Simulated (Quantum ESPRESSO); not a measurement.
# Ti K ELNES/XANES of TiCl3 (P-31m) from DFT, part 2 of 4

What does one-electron theory with a core hole give for the Ti K edge of TiCl3 (P-31m)?

Quantum ESPRESSO 7.5; X-ray absorption near-edge structure, plane-wave PAW PBEsol, one-electron final states by a Lanczos continued fraction.

So far. Step 2 (Ground state of the crystal): The mesh shows no gap, so the system is treated as a metal and the core electron is put at the Fermi level (neutral cell). Step 3 (Spectrum without a core hole, Ti atom 1): Main maxima below 30 eV (height): 9.5 eV (2.39), 19.5 eV (1.63), 21.2 eV (1.56), 25.5 eV (1.35), 27.9 eV (1.60) and 29.2 eV (1.56). A K edge sees empty p states.

## 6. The atom with a core hole

Level of this step: all-electron atom with a core hole and its PAW potential, PBEsol, scalar-relativistic (Quantum ESPRESSO).

The final state has one core electron fewer, so a PAW data set is made for an atom with that hole.

File Ti.pbesol-nx-kjpaw-1sch.ld1.in:

```
&input
   title='Ti', zed=22., rel=1, iswitch=3, dft='PBESOL',
   config='1s1 2s2 2p6 3s2 3p6 4s2 4p0 3d3'
/
&inputp
   file_pseudopw='Ti.pbesol-nx-kjpaw-1sch.UPF', author='',
   lpaw=.true.,
   pseudotype=3,
   lloc=-1,
   rcloc=2.55,
   which_augfun='PSQ',
   rmatch_augfun_nc=.true.,
   nlcc=.true.,
   new_core_ps=.true.,
   rcore=1.3,
   tm=.true.,
   zval=5,
   lgipaw_reconstruction=.true., use_paw_as_gipaw=.true.
/
6
4S  1  0  2.00  0.00  2.00  2.75  0.0
4S  1  0  0.00  3.00  2.00  2.75  0.0
4P  2  1  0.00  0.00  2.00  2.75  0.0
4P  2  1  0.00  3.00  2.00  2.75  0.0
3D  3  2  3.00  0.00  1.20  2.30  0.0
3D  3  2  0.00  0.30  1.20  2.30  0.0
```

The run is started by

```bash
ld1.x < Ti.pbesol-nx-kjpaw-1sch.ld1.in > Ti.pbesol-nx-kjpaw-1sch.ld1.out
```

What it wrote:

```text
     [... banner and references ...]
PAW data will be used for GIPAW calculation
     --------------------------- All-electron run ----------------------------

     Ti
     scalar relativistic calculation

     atomic number is 22.00
     dft =PBESOL   lsd =0 sic =0 latt =0  beta=0.20 tr2=1.0E-14
     Exchange-correlation= PBESOL
                           (   1   4  10   8   0   0   0)
     mesh =1177 r(mesh) = 100.37945 a.u. xmin = -7.00 dx = 0.01250
     1 Ry =  13.60569312 eV, c = 137.03599908

     n l     nl                  e(Ry)          e(Ha)          e(eV)
     1 0     1S 1( 1.00)      -375.2499      -187.6250     -5105.5354
     2 0     2S 1( 2.00)       -42.9929       -21.4965      -584.9488
     2 1     2P 1( 6.00)       -36.9039       -18.4519      -502.1028
[...]
final scf error:  7.9E-15 reached in  34 iterations

     Etot =   -1339.233061 Ry,    -669.616530 Ha,  -18221.194045 eV

     Ekin =    1348.218736 Ry,     674.109368 Ha,   18343.450390 eV
     Encl =   -3264.281020 Ry,   -1632.140510 Ha,  -44412.805822 eV
     Eh   =     647.016549 Ry,     323.508274 Ha,    8803.108610 eV
     Exc  =     -70.187326 Ry,     -35.093663 Ha,    -954.947223 eV

     normalization and overlap integrals

     s(1S/1S) =  1.000000  <r> =   0.0687  <r2> =    0.0063  r(max) =   0.0449
     s(1S/2S) = -0.002294
     s(1S/3S) = -0.000832
     s(1S/4S) = -0.000221
     s(2S/2S) =  1.000000  <r> =   0.3142  <r2> =    0.1166  r(max) =   0.2616
[...]
s(2P/2P) =  1.000000  <r> =   0.2753  <r2> =    0.0933  r(max) =   0.2089
     s(2P/3P) = -0.000379
     s(2P/4P) = -0.000073
     s(3S/3S) =  1.000000  <r> =   0.9642  <r2> =    1.0732  r(max) =   0.8365
[...]
Ekin =    1348.218736 Ry,     674.109368 Ha,   18343.450390 eV
     Encl =   -3264.281020 Ry,   -1632.140510 Ha,  -44412.805822 eV
     Eh   =     647.016549 Ry,     323.508274 Ha,    8803.108610 eV
     Exc  =     -70.187326 Ry,     -35.093663 Ha,    -954.947223 eV

     normalization and overlap integrals

[...]
s(2S/4S) = -0.000124
     s(2P/2P) =  1.000000  <r> =   0.2753  <r2> =    0.0933  r(max) =   0.2089
     s(2P/3P) = -0.000379
     s(2P/4P) = -0.000073
     s(3S/3S) =  1.000000  <r> =   0.9642  <r2> =    1.0732  r(max) =   0.8365
     s(3S/4S) = -0.000070
     s(3P/3P) =  1.000000  <r> =   1.0188  <r2> =    1.2243  r(max) =   0.8470
     s(3P/4P) = -0.000043
     s(4S/4S) =  1.000000  <r> =   3.3909  <r2> =   13.2806  r(max) =   2.8122
     s(4P/4P) =  1.000000  <r> =   4.6492  <r2> =   25.6325  r(max) =   3.6563
     s(3D/3D) =  1.000000  <r> =   1.4284  <r2> =    2.7640  r(max) =   0.8904

     ------------------------ End of All-electron run ------------------------

     ---------------------- Testing the pseudopotential ----------------------

     Ti
     scalar relativistic calculation

     atomic number is 22.00   valence charge is  5.00
     dft = SLA  PW   PSX  PSC   lsd =0 sic =0 latt =0  beta=0.20 tr2=1.0E-14
     mesh =1177 r(mesh) = 100.37945 xmin = -7.00 dx = 0.01250

     n l     nl             e AE (Ry)        e PS (Ry)    De AE-PS (Ry)
[...]
2 1     4P   1( 0.00)       -0.10859       -0.10859       -0.00000
     3 2     3D   1( 3.00)       -0.40361       -0.40361        0.00000

     eps = 3.6E-18  iter =  4

     Etot =   -1339.233061 Ry,    -669.616530 Ha,  -18221.194045 eV
     Etotps =   -77.014915 Ry,     -38.507457 Ha,   -1047.841295 eV

     Ekin =      31.064069 Ry,      15.532034 Ha,     422.648189 eV
     Encl =     -48.927781 Ry,     -24.463890 Ha,    -665.696372 eV
     Ehrt =      11.036122 Ry,       5.518061 Ha,     150.154092 eV
     Ecxc =     -70.187325 Ry,     -35.093662 Ha,    -954.947204 eV
     (Ecc =     -16.411763 Ry,      -8.205882 Ha,    -223.293415 eV)

     ---------------------- End of pseudopotential test ----------------------
```

The job ended after 0.94 s (1 MPI rank of Intel Xeon at 2.60GHz (Ice Lake), shared host; peak memory 0.12 GiB).

Removing the core electron and adding it to the valence shell costs the free atom 4979.2 eV.

## 7. Cell with XCH, Ti atom 1

The holes are 6.1 Å apart. The excited electron is kept in the cell, where it fills the lowest empty states and screens the hole.

File scf.in:

```
&control
   calculation='scf', prefix='x', pseudo_dir='../pp', outdir='tmp', tprnfor=.true.
/
&system
   ibrav=0, nat=8, ntyp=3, nbnd=32
   ecutwfc=45, ecutrho=310
   occupations='smearing', smearing='mv', degauss=0.015
/
&electrons
   conv_thr=8.0e-08, electron_maxstep=120
   mixing_beta=0.5
/
ATOMIC_SPECIES
Ti0 1.0 Ti.pbesol-nx-kjpaw-1sch.UPF
Ti 1.0 Ti.pbesol-nx-kjpaw.UPF
Cl 1.0 Cl.pbesol-nl-kjpaw.UPF
CELL_PARAMETERS angstrom
  3.06923837 -5.31607679 0.00000000
  -3.06923837 -5.31607679 0.00000000
  0.00000000 0.00000000 -6.35003800
ATOMIC_POSITIONS crystal
Ti0  0.66666667 0.66666667 0.00000000
Ti   0.33333333 0.33333333 0.00000000
Cl   0.35695999 0.00000000 0.77807100
Cl   0.64304001 0.35695999 0.77807100
Cl   0.35695999 0.64304001 0.22192900
Cl   0.64304001 0.00000000 0.22192900
Cl   0.00000000 0.64304001 0.77807100
Cl   0.00000000 0.35695999 0.22192900
K_POINTS automatic
5 5 4 0 0 0
```

The run is started by

```bash
OMP_NUM_THREADS=1 mpirun --oversubscribe --bind-to none -np 4 pw.x -nk 4 -in scf.in > scf.out
```

What it wrote:

```text
     [... banner and references ...]
[banner, memory and clock lines left out]
using ibrav=0 with symmetry is DISCOURAGED, use correct ibrav instead

     G-vector sticks info

     bravais-lattice index     =            0
     lattice parameter (alat)  =      11.6000  a.u.
     unit-cell volume          =    1398.3787 (a.u.)^3
     number of atoms/cell      =            8
     number of atomic types    =            3
     number of electrons       =        51.00
     number of Kohn-Sham states=           32
     kinetic-energy cutoff     =      45.0000  Ry
     charge density cutoff     =     310.0000  Ry
     scf convergence threshold =      8.0E-08
     mixing beta               =       0.5000
     number of iterations used =            8  plain     mixing
     Exchange-correlation= SLA  PW   PSX  PSC
                           (   1   4  10   8   0   0   0)

     celldm(1)=  11.600040  celldm(2)=   0.000000  celldm(3)=   0.000000
     celldm(4)=   0.000000  celldm(5)=   0.000000  celldm(6)=   0.000000

     crystal axes: (cart. coord. in units of alat)
               a(1) = (   0.500000  -0.866025   0.000000 )
               a(2) = (  -0.500000  -0.866025   0.000000 )
               a(3) = (   0.000000   0.000000  -1.034465 )

     reciprocal axes: (cart. coord. in units 2 pi/alat)
               b(1) = (  1.000000 -0.577350  0.000000 )
               b(2) = ( -1.000000 -0.577350 -0.000000 )
               b(3) = (  0.000000 -0.000000 -0.966683 )

     PseudoPot. #1 for Ti:     Pseudo is Projector augmented-wave + core cor, Zval =  5.0

     PseudoPot. #2 for Ti:     Pseudo is Projector augmented-wave + core cor, Zval =  4.0

[...]
total energy              =    -631.62561731 Ry
     estimated scf accuracy    <       0.00000047 Ry

     iteration # 14     ecut=    45.00 Ry     beta= 0.50
     Davidson diagonalization with overlap
     ethr =  9.25E-10,  avg # of iterations =  5.2

     End of self-consistent calculation

          k = 0.0000-0.0000 0.0000 (  7153 PWs)   bands (ev):

   -13.0604 -12.3706 -12.2218 -12.2218 -12.1585 -12.1585  -2.5222  -2.4330
    -1.7399  -1.7399  -1.6652  -1.6652  -1.3713  -1.2342  -1.2342  -0.8108
    -0.6230  -0.6230  -0.0671   0.2790   0.2790   0.4838   0.7008   0.7008
     3.4020   3.4178   3.4178   3.6330   3.7704   3.7704   4.8679   4.8679

     [... bands of 16 further k-points ...]

     the Fermi energy is     3.3619 ev

!    total energy              =    -631.62561744 Ry
     total all-electron energy =     -8576.156698 Ry
     estimated scf accuracy    <       0.00000008 Ry
     smearing contrib. (-TS)   =      -0.00988055 Ry
     internal energy E=F+TS    =    -631.61573690 Ry

     The total energy is F=E-TS. E is the sum of the following terms:
     one-electron contribution =     -43.80012728 Ry
     hartree contribution      =      47.29054785 Ry
     xc contribution           =     -83.30257943 Ry
     ewald contribution        =    -152.98014281 Ry
     one-center paw contrib.   =    -398.82343523 Ry

     convergence has been achieved in  14 iterations

     Forces acting on atoms (cartesian axes, Ry/au):

     atom    1 type  1   force =    -0.00000000   -0.00000000    0.00000000
     atom    2 type  2   force =     0.00000000   -0.00000000    0.00000000
     atom    3 type  3   force =     0.00711153   -0.00500874   -0.01791957
[...]
atom    7 type  3   force =     0.00078193    0.00866313   -0.01791957
     atom    8 type  3   force =    -0.00711153   -0.00500874    0.01791957

     Total force =     0.048792     Total SCF correction =     0.000441

     XML data file, charge density, pseudopotentials, collected wavefunctions
```

Wall time 39 s (4 MPI ranks); peak memory 0.26 GiB.

Energy with the hole: -116684.556 eV, cores included.

## 8. Spectrum with XCH, Ti atom 1

The Lanczos recursion gives the spectrum without computing empty bands; each polarisation needs a run of its own on the full k mesh. xe0 is set between filled and empty states, and states below it are cut, here at the Fermi level, which holds the excited electron. The file of filecore holds the core orbital, taken from the hole-free data set.

File xspectra.in:

```
&input_xspectra
   calculation='xanes_dipole', edge='K'
   prefix='x', outdir='tmp', xiabs=1, xe0=3.3619
   xonly_plot=.false., x_save_file='xanes.sav'
   xniter=3000, xcheck_conv=20, xerror=0.005
   xcoordcrys=.false., xepsilon(1)=1, xepsilon(2)=0, xepsilon(3)=0
/
&plot
   xnepoint=413, xemin=-10, xemax=45, terminator=.true., cut_occ_states=.true.
   xgamma=0.4
/
&pseudos
   filecore='../Ti.wfc'
/
&cut_occ
   cut_desmooth=0.1, cut_stepl=0.05, cut_stepu=0.05, cut_ierror=1e-5
/
5 5 4 0 0 0
```

xspectra_1.in, as its differences from xspectra.in of step 8:

```diff
@@ -5,3 +5,3 @@
    xniter=3000, xcheck_conv=20, xerror=0.005
-   xcoordcrys=.false., xepsilon(1)=1, xepsilon(2)=0, xepsilon(3)=0
+   xcoordcrys=.false., xepsilon(1)=0, xepsilon(2)=0, xepsilon(3)=1
 /
```

The run is started by

```bash
OMP_NUM_THREADS=1 mpirun --oversubscribe --bind-to none -np 4 xspectra.x -nk 4 -in xspectra.in > xspectra.out
```

What it wrote:

```text
     [... banner and references ...]
Reading input_file

     calculation: xanes_dipole

     xepsilon  [cartesian coordinates]:   1.000000   0.000000   0.000000

     xonly_plot: FALSE
        => complete calculation: Lanczos + spectrum plot

     filecore (core-wavefunction file): ../Ti.wfc

     main plot parameters:
        cut_occ_states: TRUE
        gamma_mode:  constant
        -> using xgamma [eV]:  0.40
        xemin [eV]: -10.00
        xemax [eV]:  45.00
        xnepoint:  413
        xe0 [eV]:   3.361900 (energy zero read in input file)

     WARNING: variable ef_r is obsolete

                      Reading SCF save directory: x.save

     tmp/x.save/

     Exchange-correlation= PBESOL
                           (   1   4  10   8   0   0   0)

     G-vector sticks info

                           Getting the Fermi energy

     From SCF save directory:
        ehomo [eV]:    3.7199 (highest occupied level)
        elumo [eV]:    3.7305 (lowest occupied level)
        ef    [eV]:    3.7199

     -> ef (in eV) will be written in x_save_file

                           Energy zero of the spectrum

     -> ef will NOT be used as energy zero of the spectrum
       (because xe0 read in input file)

     G-vector sticks info

     bravais-lattice index     =            0
     lattice parameter (alat)  =      11.6000  a.u.
     unit-cell volume          =    1398.3787 (a.u.)^3
     number of atoms/cell      =            8
     number of atomic types    =            3
     number of electrons       =        51.00
     number of Kohn-Sham states=           32
     kinetic-energy cutoff     =      45.0000  Ry
     charge density cutoff     =     310.0000  Ry
     Exchange-correlation= PBESOL
                           (   1   4  10   8   0   0   0)

     celldm(1)=  11.600040  celldm(2)=   0.000000  celldm(3)=   0.000000
     celldm(4)=   0.000000  celldm(5)=   0.000000  celldm(6)=   0.000000

     crystal axes: (cart. coord. in units of alat)
               a(1) = (   0.500000  -0.866025   0.000000 )
               a(2) = (  -0.500000  -0.866025   0.000000 )
               a(3) = (   0.000000   0.000000  -1.034465 )

     reciprocal axes: (cart. coord. in units 2 pi/alat)
               b(1) = (  1.000000 -0.577350  0.000000 )
               b(2) = ( -1.000000 -0.577350 -0.000000 )
               b(3) = (  0.000000 -0.000000 -0.966683 )

     PseudoPot. #1 for Ti:     Pseudo is Projector augmented-wave + core cor, Zval =  5.0

     PseudoPot. #2 for Ti:     Pseudo is Projector augmented-wave + core cor, Zval =  4.0

     PseudoPot. #3 for Cl:     Pseudo is Projector augmented-wave + core cor, Zval =  7.0

     atomic species   valence    mass     pseudopotential
     Ti0               5.00     1.00000     Ti( 1.00)
     Ti                4.00     1.00000     Ti( 1.00)
     Cl                7.00     1.00000     Cl( 1.00)

      6 Sym. Ops. (no inversion) found

   Cartesian axes

     site n.     atom                  positions (alat units)
         1        Ti0    tau(   1) = (   0.0000000  -1.1547005   0.0000000  )
         2        Ti     tau(   2) = (   0.0000000  -0.5773503   0.0000000  )
         3        Cl     tau(   3) = (   0.1784800  -0.3091364  -0.8048870  )
         4        Cl     tau(   4) = (   0.1430400  -0.8660254  -0.8048870  )
         5        Cl     tau(   5) = (  -0.1430400  -0.8660254  -0.2295777  )
         6        Cl     tau(   6) = (   0.3215200  -0.5568890  -0.2295777  )
         7        Cl     tau(   7) = (  -0.3215200  -0.5568890  -0.8048870  )
         8        Cl     tau(   8) = (  -0.1784800  -0.3091364  -0.2295777  )

     number of k points=   100  Marzari-Vanderbilt smearing, width (Ry)=  0.0150

     Number of k-points >= 100: set verbosity='high' to print them.

     Dense  grid:   128959 G-vectors     FFT dimensions: (  72,  72,  72)

     Smooth grid:    57021 G-vectors     FFT dimensions: (  50,  50,  54)

     The potential is recalculated from file :
     tmp/x.save/charge-density

     Starting wfcs are   42 atomic wfcs
     Checking if some PAW data can be deallocated...

               Reading core wavefunction file for the absorbing atom

     ../Ti.wfc successfully read

                              Attributing the PAW radii
                     for the absorbing atom [units: Bohr radius]

        PAW proj 1: r_paw(l= 0)= 4.12  (1.5*r_cut)
        PAW proj 2: r_paw(l= 0)= 4.12  (1.5*r_cut)
        PAW proj 3: r_paw(l= 1)= 4.12  (1.5*r_cut)
        PAW proj 4: r_paw(l= 1)= 4.12  (1.5*r_cut)
        PAW proj 5: r_paw(l= 2)= 3.45  (1.5*r_cut)
        PAW proj 6: r_paw(l= 2)= 3.45  (1.5*r_cut)

        NB: The calculation will not necessary use all these r_paw values.
            - For a edge in the electric-dipole approximation,
              only the r_paw(l=1) values are used.
            - For a K edge in the electric-quadrupole approximation,
              only the r_paw(l=2) values are used.

            - For a L2 or L3 edge in the electric-quadrupole approximation,

              all projectors (s, p and d) are used.

                          Starting XANES calculation
                     in the electric dipole approximation

     Method of calculation based on the Lanczos recursion algorithm
        - STEP 1: Construction of a kpoint-dependent Lanczos basis,
          in which the Hamiltonian is tridiagonal (each 'iter'
          corresponds to the calculation of one more Lanczos vector)
        - STEP 2: Calculation of the cross-section as a continued fraction
          averaged over the k-points.

     ... Begin STEP 1 ...

        Radial transition matrix element(s) used in the calculation of the
        initial vector of the Lanczos basis (|tilde{phi}_abs> normalized)
        | For PAW proj. (l=1) #1: radial matrix element =   0.005607935
        | For PAW proj. (l=1) #2: radial matrix element =   0.009564726

NB: the    25 k-point are not all listed below because npool=  4
        |-------------------------------------------------------------
        ! k-point #     1:  ( 0.0000, -0.0000,  0.0000),  0.0200,   1
        |-------------------------------------------------------------
 okvan= T
        |   Norm of the initial Lanczos vector: 0.68895760E-02
        |   Estimated error at iter     20:   1.00515848
        |   Estimated error at iter     40:   0.52224834
        |   Estimated error at iter     60:   0.18793245
        |   Estimated error at iter     80:   0.20616357
        |   Estimated error at iter    100:   0.18181983
[...]
!   => CONVERGED at iter    460 with error=  0.00223628
        |-------------------------------------------------------------
        ! k-point #     2:  ( 0.0000, -0.0000, -0.2417),  0.0200,   1
        |-------------------------------------------------------------
 okvan= T
        |   Norm of the initial Lanczos vector: 0.68895724E-02
[...]
!   => CONVERGED at iter    480 with error=  0.00363829
        |-------------------------------------------------------------
     [... 22 further k-points ...]
        ! k-point #    25:  ( 0.0000, -0.2309,  0.0000),  0.0200,   1
        |-------------------------------------------------------------
 okvan= T
        |   Norm of the initial Lanczos vector: 0.68895717E-02
[...]
|   Estimated error at iter    440:   0.00702376
        |   Estimated error at iter    460:   0.01067944
        |   Estimated error at iter    480:   0.00690011
        !   => CONVERGED at iter    500 with error=  0.00458997

     Results of STEP 1 successfully written in x_save_file
     x_save_file name:
     ->  xanes.sav
     x_save_file version:  2

     ... End STEP 1 ...

     ... Begin STEP 2 ...

     The spectrum is calculated using the following parameters:
        xe0 [eV]:    3.3619
        the occupied states are elimintate from the spectrum
        xemin [eV]: -10.00
        xemax [eV]:  45.00
        xnepoint:  413
        constant broadening parameter [eV]:    0.400
        Core level energy [eV]:  -4966.
         (from electron binding energy of neutral atoms in X-ray data booklet)

     Cross-section successfully written in xanes.dat

     ... End STEP 2 ...

                                END JOB XSpectra
```

The job ended after 2.1 min (4 MPI ranks; peak memory 0.2 GiB; 8.5 min of CPU time).

The Ti K spectrum, Ti atom 1, excited-electron core hole (neutral cell) (energy from the energy zero of the input (xe0, at the border of filled and empty states); intensity scaled to a mean of 1 over the first 20 eV; the points at xe0, where the cut of filled states can leave a spike, are interpolated; polarised curves are means over the symmetry-equivalent atoms):

| E (eV) | isotropic | ε ⊥ c | ε ∥ c |
| --- | --- | --- | --- |
| -2.00 | 0.02 | 0.02 | 0.02 |
| -1.25 | 0.03 | 0.03 | 0.02 |
| -0.50 | 0.03 | 0.04 | 0.03 |
| 0.25 | 0.06 | 0.07 | 0.03 |
| 1.00 | 0.05 | 0.05 | 0.04 |
| 1.75 | 0.06 | 0.06 | 0.06 |
| 2.50 | 0.06 | 0.06 | 0.06 |
| 3.25 | 0.07 | 0.07 | 0.07 |
| 4.00 | 0.10 | 0.10 | 0.10 |
| 4.75 | 0.17 | 0.18 | 0.16 |
| 5.50 | 0.42 | 0.45 | 0.36 |
| 6.25 | 1.00 | 1.03 | 0.94 |
| 7.00 | 1.24 | 1.22 | 1.27 |
| 7.75 | 1.50 | 1.32 | 1.86 |
| 8.50 | 1.86 | 1.96 | 1.64 |
| 9.25 | 2.29 | 2.31 | 2.27 |
| 10.00 | 2.29 | 2.51 | 1.84 |
| 10.75 | 1.64 | 1.88 | 1.17 |
| 11.50 | 1.06 | 0.95 | 1.28 |
| 12.25 | 1.14 | 0.93 | 1.55 |
| 13.00 | 1.23 | 1.04 | 1.60 |
| 13.75 | 1.22 | 1.08 | 1.49 |
| 14.50 | 1.06 | 1.04 | 1.11 |
| 15.25 | 0.94 | 0.94 | 0.93 |
| 16.00 | 0.96 | 1.01 | 0.88 |
| 16.75 | 0.94 | 0.99 | 0.85 |
| 17.50 | 1.18 | 1.19 | 1.14 |
| 18.25 | 1.35 | 1.39 | 1.27 |
| 19.00 | 1.52 | 1.54 | 1.48 |
| 19.75 | 1.69 | 1.72 | 1.62 |
| 20.50 | 1.60 | 1.59 | 1.61 |
| 21.25 | 1.57 | 1.54 | 1.64 |
| 22.00 | 1.44 | 1.44 | 1.43 |
| 22.75 | 1.23 | 1.29 | 1.11 |
| 23.50 | 1.21 | 1.35 | 0.93 |
| 24.25 | 1.10 | 1.17 | 0.96 |
| 25.00 | 1.34 | 1.36 | 1.31 |
| 25.75 | 1.40 | 1.39 | 1.42 |
| 26.50 | 1.33 | 1.23 | 1.54 |
| 27.25 | 1.50 | 1.29 | 1.93 |
| 28.00 | 1.68 | 1.47 | 2.09 |
| 28.75 | 1.60 | 1.62 | 1.54 |
| 29.50 | 1.59 | 1.69 | 1.38 |
| 30.25 | 1.47 | 1.71 | 1.01 |
| 31.00 | 1.27 | 1.41 | 1.00 |
| 31.75 | 1.41 | 1.38 | 1.48 |

Main maxima below 30 eV (height): 9.6 eV (2.43), 13.0 eV (1.23), 19.8 eV (1.69), 25.8 eV (1.40) and 27.9 eV (1.68). A K edge sees empty p states. The first eV above the zero hold little dipole weight, as the lowest empty bands are of d character; the main edge, of 4p character, rises through 0.6 near 6 eV above the zero.

The total-energy difference is 4979.36 eV. One term is added: -22.82 eV, since the hole is spin-paired here and a spin-polarised one costs that much less in the free atom (computed apart). The photon energy is then 4956.54 eV. The tabulated edge of the element is 4966 eV. The functional leaves an error in such absolute values: in the free atom PBEsol prices this hole 6.2 eV below PBE (computed apart), and PBE is itself good to a few eV.

(Continued in part 3 of 4.)

[Banner, clock and machine lines of the logs are left out without a mark of their own.]

[Logs are printed without paths, hosts, clocks, repeated set-up lines and the standing remarks that a program may print on its own settings, such as how far it seeks lower states.]

[Hosts, paths, dates, database ids (printed as entryN), source tags and the programs' standing remarks are cut or masked in the printed files.]

[Lists of maxima count a maximum above −3 eV only where it reaches 4 % of the highest in the window and stands out from its surroundings by 2 % of it (1.5 % where it reaches 55 %); shoulders and weaker maxima are passed over, and of the rest the first, up to two pre-edge ones and the few strongest are named.]
